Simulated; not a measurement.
# The false plateau in GW convergence: AlAs (F-43m), part 2 of 2

Can the band sum of G0W0 be converged at a fixed screening cutoff? A test on AlAs (F-43m).

G0W0 on PBE, plane waves, PAW; PAW set soft_1. Known limits of the many-body steps: not at the basis limit; no spin-orbit coupling.

So far. Step 7 (189 empty bands, screening to 150 eV): The G0W0 gap on the mesh is 2.123 eV.

### Step 8. 336 empty bands, screening to 220 eV

input.yaml reads:

```yaml
crystal:
  lattice:
    - [0.0, 2.8304, 2.8304]
    - [2.8304, 0.0, 2.8304]
    - [2.8304, 2.8304, 0.0]
  atoms:
    - { symbol: Al, position: [0.0, 0.0, 0.0] }
    - { symbol: As, position: [0.25, 0.25, 0.25] }
kpoints:
  mp_grid: { grid: [6, 6, 6] }
hamiltonian:
  xc: pbe
  pseudopotentials: { kind: paw, paw: { folder: soft_1 } }
scf:
  occupations: { method: fixed }
gw:
  n_empty_bands: 336
  ecut_chi: 220
  qp_bands: [v2, c2]
  qp_kpoints: band_edges
  screening: { model: contour_deformation }
```

The run is started by

```
dft run input.yaml --threads 3 --pin off --max-ram 92160MiB --backend cuda --events-out ev --progress --plain --runs-dir out --devices 1 --max-vram 13GiB
```

Numbers of over 12 decimals in the logs are rounded to 6 here.

What it wrote:

```text
GPUs: using 1 of 1 available (devices: 1).
[...]
GPU FFT provider: cuFFT
GPU libraries: cuBLAS 13.8.2, cuFFT 12.4.0, cuSOLVER 12.3.4
Crystal: 2 atoms, lattice volume = 45.350 Å³
Basis set: ecut = 420 eV, 893 PW (Γ)
Bands: 13, of which v1, the nominal top of the filled ones, is band 9 counted from 1 (8 counted from 0)
Symmetry: 24 space group operations
[...]
k-points: 16 of 216 (time reversal used)
[...]
1    11     10.8499    -6.6583    -4.5284   -11.3340  0.7579    10.9976    10.9972  root
[...]
12     8      3.9487   -15.3626     1.9066   -12.6169  0.7457     3.0959     3.1096  root
    12     9      3.9487   -15.3626     1.9066   -12.6169  0.7457     3.0959     3.1096  root
    12    10      7.5569    -5.5225    -3.6627    -9.1299  0.7894     7.5016     7.5016  root
    12    11      8.4168    -6.5275    -3.7482   -10.3137  0.7860     8.4549     8.4548  root
[key lines of the parts left out:]
SCF converged after 7 iterations
Free energy (F): -5394.599630 eV
Fermi energy:    6.114961 eV
```

Run time: 25 s. Hardware: 1 × NVIDIA H100 80GB HBM3 (shared by 6 runs) with 3 threads of AMD EPYC 7R13 (Zen 3), shared host; peak memory 1.5 GiB; 24 s of CPU time.

The G0W0 gap on the mesh is 2.172 eV.

### Step 9. 102 empty bands, screening to 300 eV

input.yaml, as its differences from that of step 8:

```diff
@@ -16,4 +16,4 @@
 gw:
-  n_empty_bands: 336
-  ecut_chi: 220
+  n_empty_bands: 102
+  ecut_chi: 300
   qp_bands: [v2, c2]
```

What it wrote:

```text
GPUs: using 1 of 1 available (devices: 1).
[...]
GPU FFT provider: cuFFT
GPU libraries: cuBLAS 13.8.2, cuFFT 12.4.0, cuSOLVER 12.3.4
Crystal: 2 atoms, lattice volume = 45.350 Å³
Basis set: ecut = 420 eV, 893 PW (Γ)
Bands: 13, of which v1, the nominal top of the filled ones, is band 9 counted from 1 (8 counted from 0)
Symmetry: 24 space group operations
[...]
k-points: 16 of 216 (time reversal used)
[...]
1    11     10.8499    -6.6583    -4.4213   -11.3340  0.7577    11.1055    11.1043  root
[...]
12     8      3.9487   -15.3626     2.0483   -12.6169  0.7456     3.2421     3.2514  root
    12     9      3.9487   -15.3626     2.0483   -12.6169  0.7456     3.2421     3.2514  root
    12    10      7.5569    -5.5225    -3.5751    -9.1299  0.7893     7.5892     7.5892  root
    12    11      8.4168    -6.5275    -3.6537   -10.3137  0.7859     8.5495     8.5492  root
[key lines of the parts left out:]
SCF converged after 7 iterations
Free energy (F): -5394.599630 eV
Fermi energy:    6.114961 eV
```

Elapsed: 18 s, on 1 × NVIDIA H100 80GB HBM3 (shared by 6 runs) with 3 threads; peak memory 1.8 GiB; 19 s of CPU time.

The G0W0 gap on the mesh is 2.071 eV.

### Step 10. 535 empty bands, screening to 300 eV

input.yaml, as its differences from that of step 9:

```diff
@@ -16,3 +16,3 @@
 gw:
-  n_empty_bands: 102
+  n_empty_bands: 535
   ecut_chi: 300
```

What it wrote:

```text
GPUs: using 1 of 1 available (devices: 1).
[...]
GPU FFT provider: cuFFT
GPU libraries: cuBLAS 13.8.2, cuFFT 12.4.0, cuSOLVER 12.3.4
Crystal: 2 atoms, lattice volume = 45.350 Å³
Basis set: ecut = 420 eV, 893 PW (Γ)
Bands: 13, of which v1, the nominal top of the filled ones, is band 9 counted from 1 (8 counted from 0)
Symmetry: 24 space group operations
[...]
k-points: 16 of 216 (time reversal used)
[...]
1    11     10.8499    -6.6583    -4.5460   -11.3340  0.7578    10.9799    10.9797  root
[...]
12     8      3.9487   -15.3626     1.8780   -12.6169  0.7456     3.0662     3.0810  root
    12     9      3.9487   -15.3626     1.8780   -12.6169  0.7456     3.0662     3.0810  root
    12    10      7.5569    -5.5225    -3.6760    -9.1299  0.7894     7.4884     7.4884  root
    12    11      8.4168    -6.5275    -3.7621   -10.3137  0.7860     8.4409     8.4409  root
[key lines of the parts left out:]
SCF converged after 7 iterations
Free energy (F): -5394.599630 eV
Fermi energy:    6.114961 eV
```

Wall time 33 s (1 × NVIDIA H100 80GB HBM3 (shared by 6 runs) with 3 threads); peak memory 2 GiB.

The G0W0 gap on the mesh is 2.198 eV.

### Step 11. The grid

Start PBE, 6×6×6 mesh. Times are wall times on 1 × NVIDIA H100 80GB HBM3 (shared by 6 runs) with 3 threads of AMD EPYC 7R13 (Zen 3), shared host, good to a factor of about two.

```csv
cutoff (eV),plane waves at q = 0,bands summed,gap (eV),Σc valence (eV),Σc conduction (eV),time
50,27,45,1.775,1.68,-3.41,8.8 s
50,27,198,1.820,1.48,-3.57,17 s
100,113,111,2.030,1.26,-3.58,17 s
100,113,544,2.077,1.16,-3.64,23 s
150,169,45,1.901,1.58,-3.39,9.6 s
150,169,198,2.123,1.11,-3.63,17 s
220,331,345,2.172,1.04,-3.66,25 s
300,531,111,2.071,1.23,-3.58,18 s
300,531,544,2.198,1.00,-3.68,33 s
```

### Step 12. What came out

| Quantity | Value |
| --- | --- |
| 45 bands, 50 eV | 1.775 eV |
| 198 bands, 50 eV | 1.820 eV |
| 111 bands, 100 eV | 2.030 eV |
| 544 bands, 100 eV | 2.077 eV |
| 45 bands, 150 eV | 1.901 eV |
| 198 bands, 150 eV | 2.123 eV |
| 345 bands, 220 eV | 2.172 eV |
| 111 bands, 300 eV | 2.071 eV |
| 544 bands, 300 eV | 2.198 eV |
| estimated limit along the diagonal | 2.24 eV |
| mesh and start | 6×6×6, PBE |

**Reading.** At 50 eV, going from 45 to 198 bands moves the gap by +0.05 eV. At 100 eV, going from 111 to 544 bands moves the gap by +0.05 eV. At 150 eV, going from 45 to 198 bands moves the gap by +0.22 eV. At 300 eV, going from 111 to 544 bands moves the gap by +0.13 eV. At 45 bands, raising the cutoff from 50 to 150 eV moves it by +0.13 eV. At 198 bands, raising the cutoff from 50 to 150 eV moves it by +0.30 eV. At 111 bands, raising the cutoff from 100 to 300 eV moves it by +0.04 eV. At 544 bands, raising the cutoff from 100 to 300 eV moves it by +0.12 eV. Along the diagonal, where both rise together, the two highest rungs point to 2.24 eV. Gaps are over the mesh's points; an edge off the mesh would be missed. A low cutoff hides what high bands add, so a band series at one cutoff can look settled before the gap is. The many-body steps are scalar-relativistic: spin-orbit coupling is not in them.

[Paths, hosts, dates, memory and timing lines, banners, echoed tables and standing remarks are left out of the program output.]

[Logs are printed without paths, hosts, clocks, repeated set-up lines and the standing remarks that a program may print on its own settings, such as how far it seeks lower states.]

[Runs of the session that timed out or met a known fault of the program may be left out.]

[Cells called generated may have been cut or substituted from an entry of the Crystallography Open Database or the Materials Project.]

[Hosts, paths, dates, database ids (printed as entryN), source tags and the programs' standing remarks are cut or masked in the printed files.]
